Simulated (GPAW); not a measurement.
# F K ELNES/XANES of BaF2 (Frankdicksonite, Fm-3m) from DFT

Aim: the near-edge shape at the F K edge of BaF2 (Frankdicksonite, Fm-3m), and what the core hole does to it.

Method: X-ray absorption from dipole matrix elements to empty bands, plane-wave PAW PBE, in GPAW 26.7.0.

## (1) The structure

It takes space group Fm-3m (No. 225, cubic). The conventional cell has a = 6.200 Å, b = 6.200 Å, c = 6.200 Å, α = 90.00°, β = 90.00°, γ = 90.00°. Ba has 8 F at 2.68 Å nearest. F has 4 Ba at 2.68 Å nearest. Farther neighbours and most contacts between anions are not listed.

Structure file:

```cif
data_structure
_symmetry_space_group_name_H-M 'P 1'
_symmetry_Int_Tables_number 1
_cell_length_a 4.3841
_cell_length_b 4.3841
_cell_length_c 4.3841
_cell_angle_alpha 60.000
_cell_angle_beta 60.000
_cell_angle_gamma 60.000
_cell_volume 59.58
loop_
_atom_site_label
_atom_site_type_symbol
_atom_site_fract_x
_atom_site_fract_y
_atom_site_fract_z
_atom_site_occupancy
Ba1 Ba 0.00000 0.00000 0.00000 1
F2 F 0.75000 0.75000 0.75000 1
F3 F 0.25000 0.25000 0.25000 1
```

## (2) The field without a hole

A plain self-consistent run shows whether there is a gap, which decides the set-up of the core-hole run.

scf.py

```python
import numpy as np
from ase import Atoms
from ase.parallel import parprint, paropen
from gpaw import GPAW, PW, FermiDirac, Mixer, MixerDif, setup_paths
from gpaw.test import gen
setup_paths.insert(0, '.')
gen('F', name='nch1s', xcname='PBE', corehole=(1, 0, 0), write_xml=True)
from gpaw.mpi import world
world.barrier()

atoms = Atoms('BaF2',
    cell=[[0, 3.10005, 3.10005],
     [3.10005, 0, 3.10005],
     [3.10005, 3.10005, 0]],
    scaled_positions=[[0, 0, 0],
     [0.75, 0.75, 0.75],
     [0.25, 0.25, 0.25]],
    pbc=True)
atoms.calc = calc = GPAW(legacy_gpaw=True, mode=PW(500), xc='PBE', setups={1: 'nch1s'},
    kpts={'size': (7, 7, 7), 'gamma': True}, occupations=FermiDirac(0.05),
    charge=0, mixer=Mixer(0.1, 5, 50), maxiter=150,
    convergence={'density': 0.0001}, txt='scf.txt')
energy = atoms.get_potential_energy() + calc.get_reference_energy()
ef = calc.get_fermi_level()
out = dict(energy=energy, fermi=ef, forces=atoms.get_forces().tolist())
parprint(f'all-electron energy {energy:.4f} eV, Fermi level {ef:.4f} eV')
ev = np.array([[calc.get_eigenvalues(k, s) for k in range(len(calc.get_ibz_k_points()))] for s in range(calc.get_number_of_spins())])
out['homo'], out['lumo'], out['counts'] = ev[ev < ef].max(), ev[ev > ef].min(), sorted(set((ev < ef).sum((0, 2)).tolist()))
out['filled'] = (ev[:, 0] < ef).sum(1).tolist()
import json
with paropen('out.json', 'w') as f:
    json.dump(out, f)
```

The run is started by

```bash
$ OMP_NUM_THREADS=1 mpirun -n 4 gpaw python scf.py
```

Numbers of over 12 decimals in the logs are rounded to 6 here.

Log:

```text
Input parameters:
  convergence: {density: 0.0001}
  kpts: {gamma: True,
         size: (7, 7, 7)}
  maxiter: 150
  mixer: {backend: pulay,
          beta: 0.1,
          method: separate,
          nmaxold: 5,
          weight: 50}
  mode: {ecut: 500.0,
         name: pw}
  occupations: {fixmagmom: False,
                name: fermi-dirac,
                width: 0.05}
  setups: {1: nch1s}
  xc: PBE

Initialize ...

[... PAW data sets ...]

Reference energy: -226706.004222  # eV

Spin-paired calculation

[... convergence settings ...]
Symmetries present (total): 24
  [... symmetry matrices ...]

343 k-points: 7 x 7 x 7 Monkhorst-Pack grid
20 k-points in the irreducible part of the Brillouin zone
       k-points in crystal coordinates                weights
   0:     0.00000000    0.00000000    0.00000000          1/343
   1:     0.14285714    0.14285714    0.00000000          6/343
   2:     0.14285714    0.14285714    0.14285714          8/343
   3:     0.28571429    0.14285714    0.14285714         12/343
   4:     0.28571429    0.28571429    0.00000000          6/343
   5:     0.28571429    0.28571429    0.14285714         24/343
   6:     0.28571429    0.28571429    0.28571429          8/343
   7:     0.42857143   -0.28571429   -0.28571429         12/343
   8:     0.42857143    0.28571429   -0.42857143         48/343
   9:     0.42857143    0.28571429   -0.28571429         24/343
          ...
  19:     0.42857143    0.42857143    0.42857143          8/343

Wave functions: Plane wave expansion
  Cutoff energy: 500.000 eV
  Number of coefficients (min, max): 1459, 1532
  Pulay-stress correction: 0.000000 eV/Ang^3 (de/decut=0.000000)
  Using FFTW library
  Wavefunction extrapolation:
    Improved wavefunction reuse through dual PAW basis

Occupation numbers: Fermi-Dirac:
  width: 0.0500  # eV

Eigensolver
   Davidson(niter=2)

Densities:
  Coarse grid: 24*24*24 grid
  Fine grid: 48*48*48 grid
  Total Charge: 0.000000

Density mixing:
  Method: separate
  Backend: pulay
  Linear mixing parameter: 0.1
  old densities: 5
  Width of damping distribution: 1.1
  Damping of long wavelength oscillations: 50

[... Hamiltonian set-up ...]
Number of atoms: 3
Number of atomic orbitals: 13
Number of bands in calculation: 13
Number of valence electrons: 24
Bands to converge: occupied

... initialized

Initializing position-dependent things.

Density initialized from atomic densities
Creating initial wave functions:
  13 bands from LCAO basis set

                     F

            F

       Ba

Atomic positions and initial magnetic moments

Positions:
   0 Ba     0.000000    0.000000    0.000000    ( 0.0000,  0.0000,  0.0000)
   1 F      4.650075    4.650075    4.650075    ( 0.0000,  0.0000,  0.0000)
   2 F      1.550025    1.550025    1.550025    ( 0.0000,  0.0000,  0.0000)

Unit cell:
           periodic     x           y           z      points  spacing
  1. axis:    yes    0.000000    3.100050    3.100050    24     0.1492
  2. axis:    yes    3.100050    0.000000    3.100050    24     0.1492
  3. axis:    yes    3.100050    3.100050    0.000000    24     0.1492

  Lengths:   4.384133   4.384133   4.384133
  Angles:   60.000000  60.000000  60.000000

Effective grid spacing dv^(1/3) = 0.1627

iter:   1   -17.632328
iter:   2   -17.166578   -0.83  -1.13
iter:   3   -16.745242   -0.47  -1.23
iter:   4   -16.864692   -0.96  -1.43
iter:   5   -16.797664   -1.32  -1.72
iter:   6   -16.796869   -3.52  -2.47
iter:   7   -16.799815c  -2.61  -2.71
iter:   8   -16.797888c  -2.43  -2.48
iter:   9   -16.797671c  -3.87  -2.71
iter:  10   -16.796870c  -4.68  -2.70
iter:  11   -16.797112c  -5.49  -2.82
iter:  12   -16.796367c  -2.93  -2.78
iter:  13   -16.796358c  -4.36  -3.05
iter:  14   -16.796460c  -3.41  -3.07
iter:  15   -16.796187c  -4.46  -3.15
iter:  16   -16.796193c  -4.81  -3.96
iter:  17   -16.796189c  -6.76  -4.10c
iter:  18   -16.796190c  -6.81  -4.37c
iter:  19   -16.796191c  -5.61  -4.30c
iter:  20   -16.796192c  -6.38  -4.26c
iter:  21   -16.796189c  -6.24  -4.13c
iter:  22   -16.796189c  -6.54  -4.73c
iter:  23   -16.796190c  -7.05  -5.15c
iter:  24   -16.796190c  -7.14  -4.71c
iter:  25   -16.796189c  -6.82  -4.50c
iter:  26   -16.796189c  -7.70c -5.30c

Converged after 26 iterations.

Dipole moment: (-0.000000, -0.000000, -0.000000) |e|*Ang

Energy contributions relative to reference atoms: (reference = -226706.004222)

Kinetic:        +20.621170
Potential:      -19.461186
External:        +0.000000
XC:             -18.373319
Entropy (-ST):   -0.000000
Local:           +0.417145
SIC:             +0.000000
--------------------------
Free energy:    -16.796189
Extrapolated:   -16.796189

Showing only first 2 kpts
 Kpt  Band  Eigenvalues  Occupancy
  0    10      1.76472    2.00000
  0    11      1.76472    2.00000
  0    12      8.62568    0.00000

  1    10      1.78993    2.00000
  1    11      1.79015    2.00000
  1    12      9.21766    0.00000

Fermi level: 3.81721

Gap: 6.801 eV
Transition (v -> c):
  (s=0, k=11, n=11, [0.43, 0.29, 0.14]) -> (s=0, k=0, n=12, [0.00, 0.00, 0.00])
Direct/indirect transitions are different
Direct gap: 6.861 eV
Transition at: (s=0, k=0, n=11, [0.00, 0.00, 0.00])

Forces in eV/Ang:
  0 Ba    0.00000   -0.00000   -0.00000
  1 F     0.00000   -0.00000    0.00000
  2 F     0.00000    0.00000    0.00000
Scalar-relativistic atomic PBE calculation for F (Fluorine, Z=9)
Core hole in 1s state (1s occupation: 2.0)
300 radial gridpoints.
|------------------------------------------------|
|------------------------------------------------|
[... the atom generator's iteration count ...]

Energy contributions:
-------------------------
Kinetic:      +99.650231
XC:           -10.213739
Potential:   -189.177126
-------------------------
Total:        -99.740635

state      eigenvalue         ekin         rmax
-----------------------------------------------
1s^2.0 :   -24.376589    37.227293        0.114
2s^2.0 :    -1.098729     4.184364        0.764
2p^5.0 :    -0.408283     3.365383        0.707
-----------------------------------------------
(units: Bohr and Hartree)

Generating PAW setup
Kinetic energy of the core from tauc = 74.529793
Cutoffs:
rc(s)=1.200
rc(p)=1.200
rc(d)=1.200
rc(vbar)=1.080
rc(comp)=1.200
rc(nct)=1.200

Kinetic energy of the core states: 74.454586
Charge: 0.0
Core electrons: 2.0
Valence electrons: 7.0
Pseudo-core charge: 0.000368
Shape function alpha=6.944
Pseudo-electron charge 6.025586
state    eigenvalue         norm
--------------------------------
2s(2) :    -1.098729     1.064204
*s    :    -0.098729
2p(5) :    -0.408283     0.779362
*p    :     0.591717
*d    :     0.000000
--------------------------------

Diagonalizing with gridspacing h=0.050

state   all-electron     PAW
-------------------------------
2s:      -1.098729    -1.100423
2p:      -0.408283    -0.410405
*d:                    0.052031
*f:                    0.079032
-------------------------------
all-electron energy -226722.8004 eV, Fermi level 3.8172 eV
```

Run time: 6.9 s. Hardware: 4 MPI ranks of Arm Neoverse V2, shared host; peak memory 0.18 GiB; 27 s of CPU time.

The mesh shows a gap of 6.80 eV, so the hole is first treated in a charged cell, without the excited electron.

## (3) Spectrum without a core hole, F atom 2

This cheap baseline ignores the attraction of the hole: it shows the absorber's empty states as they are in the ground state. The data set with a hole of occupation 0 only carries the core orbital.

The absorber has 4 Ba at 2.68 Å (tetrahedral, site symmetry -43m).

xas.py

```python
import numpy as np
from ase import Atoms
from ase.parallel import parprint, paropen
from gpaw import GPAW, PW, FermiDirac, Mixer, MixerDif, setup_paths
from gpaw.test import gen
setup_paths.insert(0, '.')
gen('F', name='nch1s', xcname='PBE', corehole=(1, 0, 0), write_xml=True)
from gpaw.mpi import world
world.barrier()

atoms = Atoms('BaF2',
    cell=[[0, 3.10005, 3.10005],
     [3.10005, 0, 3.10005],
     [3.10005, 3.10005, 0]],
    scaled_positions=[[0, 0, 0],
     [0.75, 0.75, 0.75],
     [0.25, 0.25, 0.25]],
    pbc=True)
atoms.calc = calc = GPAW(legacy_gpaw=True, mode=PW(500), xc='PBE', setups={1: 'nch1s'},
    kpts={'size': (7, 7, 7), 'gamma': True}, occupations=FermiDirac(0.02),
    charge=0, mixer=Mixer(0.1, 5, 50), maxiter=150,
    convergence={'density': 0.0001}, txt='scf.txt')
energy = atoms.get_potential_energy() + calc.get_reference_energy()
ef = calc.get_fermi_level()
out = dict(energy=energy, fermi=ef, forces=atoms.get_forces().tolist())
parprint(f'all-electron energy {energy:.4f} eV, Fermi level {ef:.4f} eV')
ev = np.array([[calc.get_eigenvalues(k, s) for k in range(len(calc.get_ibz_k_points()))] for s in range(calc.get_number_of_spins())])
out['homo'], out['lumo'], out['counts'] = ev[ev < ef].max(), ev[ev > ef].min(), sorted(set((ev < ef).sum((0, 2)).tolist()))
out['filled'] = (ev[:, 0] < ef).sum(1).tolist()

from ase.units import Ha
from gpaw.xas import dipole_matrix_elements
nb = int(calc.get_number_of_electrons() / 2) + 39
top = nb
nscf = calc.fixed_density(kpts={'size': (4, 4, 4), 'gamma': True},
    convergence={'eigenstates': 1.0}, txt='nscf.txt')
nscf.diagonalize_full_hamiltonian(nbands=nb)
cell = atoms.cell.array
ops = [cell.T @ U.T @ np.linalg.inv(cell.T) for U in nscf.wfs.kd.symmetry.op_scc]
filled = [12]  # bands filled in the ground state, by spin
E = np.arange(-25, 34, 0.1)
fwhm = np.interp(E, [4, 25], [0.9, 3.5])
Y, X, zero, highest = 0, 0, 1e9, 1e9
for spin in range(nscf.get_number_of_spins()):
    wfs = nscf.wfs
    A = dipole_matrix_elements(wfs.setups[1])
    eps = np.zeros((wfs.kd.nibzkpts, nb))
    d = np.zeros((3, A.shape[1], wfs.kd.nibzkpts, nb), complex)
    for kpt in wfs.kpt_u:
        if kpt.s == spin and 1 in kpt.P_ani:
            eps[kpt.k] = kpt.eps_n * Ha
            d[:, :, kpt.k] = (kpt.weight * wfs.nspins / 2) ** 0.5 * np.inner(A, kpt.P_ani[1])
    world.sum(eps)
    world.sum(d)
    T = np.einsum('amkn,bmkn->abkn', d, d.conj()).real
    T = sum(np.einsum('ai,ijkn,bj->abkn', R, T, R) for R in ops) / len(ops)
    empty = np.ones_like(eps, bool) & (np.arange(nb) >= filled[spin])
    zero, highest = min(zero, eps[empty].min()), min(highest, eps[:, top - 1].min())
    lines = [(eps, T, empty)] if spin == 0 else lines + [(eps, T, empty)]
for eps, T, empty in lines:
    f = np.einsum('aakn->akn', T).reshape(3, -1)
    x = eps.ravel() - zero
    w = np.interp(x, E, fwhm) / 2.35482
    g = np.exp(-0.5 * ((E[:, None] - x) / w) ** 2) / (w * (2 * np.pi) ** 0.5)
    Y = Y + (f * empty.ravel()) @ g.T
    X = X + (f * ~empty.ravel()) @ g.T
out.update(E=E.round(2).tolist(), xas=Y.tolist(), xes=X.tolist(), zero=zero, valid=highest - zero, nk=len(eps), nb=nb)
for i in range(0, len(E), 10):
    parprint(f'{E[i]:7.2f}', *(f'{v:10.3e}' for v in Y[:, i]))
import json
with paropen('out.json', 'w') as f:
    json.dump(out, f)
```

The run is started by

```bash
$ OMP_NUM_THREADS=1 mpirun -n 4 gpaw python xas.py
```

Log:

```text
Input parameters:
  convergence: {density: 0.0001}
  kpts: {gamma: True,
         size: (7, 7, 7)}
  maxiter: 150
  mixer: {backend: pulay,
          beta: 0.1,
          method: separate,
          nmaxold: 5,
          weight: 50}
  mode: {ecut: 500.0,
         name: pw}
  occupations: {fixmagmom: False,
                name: fermi-dirac,
                width: 0.02}
  setups: {1: nch1s}
  xc: PBE

Initialize ...

[...]
*p    :     0.591717
*d    :     0.000000
--------------------------------

Diagonalizing with gridspacing h=0.050

state   all-electron     PAW
-------------------------------
2s:      -1.098729    -1.100423
2p:      -0.408283    -0.410405
*d:                    0.052031
*f:                    0.079032
-------------------------------
all-electron energy -226722.8004 eV, Fermi level 3.8172 eV
[...]
32.00  4.342e-05  4.342e-05  4.342e-05
  33.00  3.364e-05  3.364e-05  3.364e-05
[key lines of the parts left out:]
Converged after 26 iterations.
Dipole moment: (-0.000000, -0.000000, -0.000000) |e|*Ang
Free energy:    -16.796189
Fermi level: 3.81721
```

Run time: 25 s. Hardware: 4 MPI ranks; peak memory 0.39 GiB; 98 s of CPU time.

The F K spectrum, F atom 2, no core hole (energy from the lowest empty level; intensity scaled to a mean of 1 over the first 20 eV):

| E (eV) | intensity |
| --- | --- |
| -2.0 | 0.00 |
| -1.0 | 0.00 |
| 0.0 | 0.10 |
| 1.0 | 1.41 |
| 2.0 | 0.50 |
| 3.0 | 1.31 |
| 4.0 | 1.19 |
| 5.0 | 2.63 |
| 6.0 | 0.75 |
| 7.0 | 0.93 |
| 8.0 | 1.14 |
| 9.0 | 0.81 |
| 10.0 | 0.84 |
| 11.0 | 0.65 |
| 12.0 | 0.62 |
| 13.0 | 0.86 |
| 14.0 | 1.05 |
| 15.0 | 0.88 |
| 16.0 | 0.68 |
| 17.0 | 0.82 |
| 18.0 | 1.16 |
| 19.0 | 1.24 |
| 20.0 | 0.92 |
| 21.0 | 0.61 |
| 22.0 | 0.51 |
| 23.0 | 0.58 |
| 24.0 | 0.76 |
| 25.0 | 0.92 |
| 26.0 | 0.96 |
| 27.0 | 0.91 |
| 28.0 | 0.93 |
| 29.0 | 1.06 |
| 30.0 | 1.19 |
| 31.0 | 1.16 |

Main maxima below 24 eV (height): 1.0 eV (1.41), 3.0 eV (1.31), 4.8 eV (2.79), 7.6 eV (1.20), 14.1 eV (1.05) and 18.7 eV (1.26). A K edge sees empty p states on the absorber.

The same matrix elements for filled bands give the F K emission of F atom 2 (ground-state approximation; energy from the lowest empty level, largest value 1):

| E (eV) | emission |
| --- | --- |
| -24.00 | 0.00 |
| -23.25 | 0.00 |
| -22.50 | 0.00 |
| -21.75 | 0.00 |
| -21.00 | 0.00 |
| -20.25 | 0.00 |
| -19.50 | 0.00 |
| -18.75 | 0.00 |
| -18.00 | 0.00 |
| -17.25 | 0.00 |
| -16.50 | 0.00 |
| -15.75 | 0.00 |
| -15.00 | 0.02 |
| -14.25 | 0.00 |
| -13.50 | 0.00 |
| -12.75 | 0.00 |
| -12.00 | 0.00 |
| -11.25 | 0.00 |
| -10.50 | 0.00 |
| -9.75 | 0.00 |
| -9.00 | 0.01 |
| -8.25 | 0.31 |
| -7.50 | 0.91 |
| -6.75 | 0.68 |
| -6.00 | 0.03 |
| -5.25 | 0.00 |
| -4.50 | 0.00 |
| -3.75 | 0.00 |
| -3.00 | 0.00 |
| -2.25 | 0.00 |
| -1.50 | 0.00 |
| -0.75 | 0.00 |
| 0.00 | 0.00 |
| 0.75 | 0.00 |
| 1.50 | 0.00 |
| 2.25 | 0.00 |
| 3.00 | 0.00 |

Emission maxima: -7.2 eV (1.00).

## (4) Supercell without a hole, the energy reference

The photon energy needs a difference of total energies, so the cell and mesh of the coming hole run are first run without a hole.

Changes to scf.py since step 2:

```diff
@@ -10,12 +10,27 @@
 
-atoms = Atoms('BaF2',
-    cell=[[0, 3.10005, 3.10005],
-     [3.10005, 0, 3.10005],
-     [3.10005, 3.10005, 0]],
+atoms = Atoms('Ba6F12',
+    cell=[[3.10005, 6.2001, 3.10005],
+     [3.10005, -6.2001, 3.10005],
+     [3.10005, -3.10005, -6.2001]],
     scaled_positions=[[0, 0, 0],
-     [0.75, 0.75, 0.75],
-     [0.25, 0.25, 0.25]],
+     [0.66666667, 0, 0.33333333],
+     [0.5, 0.5, 0],
+     [0.33333333, 0, 0.66666667],
+     [0.16666667, 0.5, 0.33333333],
+     [0.83333333, 0.5, 0.66666667],
+     [0.125, 0.375, 0],
+     [0.79166667, 0.375, 0.33333333],
+     [0.625, 0.875, 0],
+     [0.45833333, 0.375, 0.66666667],
+     [0.29166667, 0.875, 0.33333333],
+     [0.95833333, 0.875, 0.66666667],
+     [0.375, 0.125, 0],
+     [0.04166667, 0.125, 0.33333333],
+     [0.875, 0.625, 0],
+     [0.70833333, 0.125, 0.66666667],
+     [0.54166667, 0.625, 0.33333333],
+     [0.20833333, 0.625, 0.66666667]],
     pbc=True)
-atoms.calc = calc = GPAW(legacy_gpaw=True, mode=PW(500), xc='PBE', setups={1: 'nch1s'},
-    kpts={'size': (7, 7, 7), 'gamma': True}, occupations=FermiDirac(0.05),
+atoms.calc = calc = GPAW(legacy_gpaw=True, mode=PW(500), xc='PBE', setups={6: 'nch1s'},
+    kpts={'size': (2, 2, 2), 'gamma': True}, occupations=FermiDirac(0.02),
     charge=0, mixer=Mixer(0.1, 5, 50), maxiter=150,
```

The run is started by

```bash
$ OMP_NUM_THREADS=1 mpirun -n 4 gpaw python scf.py
```

Log:

```text
Input parameters:
  convergence: {density: 0.0001}
  kpts: {gamma: True,
         size: (2, 2, 2)}
  maxiter: 150
  mixer: {backend: pulay,
          beta: 0.1,
          method: separate,
          nmaxold: 5,
          weight: 50}
  mode: {ecut: 500.0,
         name: pw}
  occupations: {fixmagmom: False,
                name: fermi-dirac,
                width: 0.02}
  setups: {6: nch1s}
  xc: PBE

Initialize ...

[...]
2s(2) :    -1.098729     1.064204
*s    :    -0.098729
2p(5) :    -0.408283     0.779362
*p    :     0.591717
*d    :     0.000000
--------------------------------

Diagonalizing with gridspacing h=0.050

state   all-electron     PAW
-------------------------------
2s:      -1.098729    -1.100423
2p:      -0.408283    -0.410405
*d:                    0.052031
*f:                    0.079032
-------------------------------
all-electron energy -1360336.8542 eV, Fermi level 3.8136 eV
[key lines of the parts left out:]
Converged after 19 iterations.
Dipole moment: (0.000000, 0.000000, 0.000000) |e|*Ang
Free energy:   -100.829588
Fermi level: 3.81357
```

Elapsed: 44 s, on 4 MPI ranks; peak memory 0.29 GiB.

Reference energy: -1360336.854 eV with the cores included.

[end of part 1 of 2]

[Banner, clock and machine lines of the logs are left out without a mark of their own.]

[Logs are printed without paths, hosts, clocks, repeated set-up lines and the standing remarks that a program may print on its own settings, such as how far it seeks lower states.]

[Hosts, paths, dates, database ids (printed as entryN), source tags and the programs' standing remarks are cut or masked in the printed files.]

[Lists of maxima count a maximum above −3 eV only where it reaches 4 % of the highest in the window and stands out from its surroundings by 2 % of it (1.5 % where it reaches 55 %); shoulders and weaker maxima are passed over, and of the rest the first, up to two pre-edge ones and the few strongest are named.]
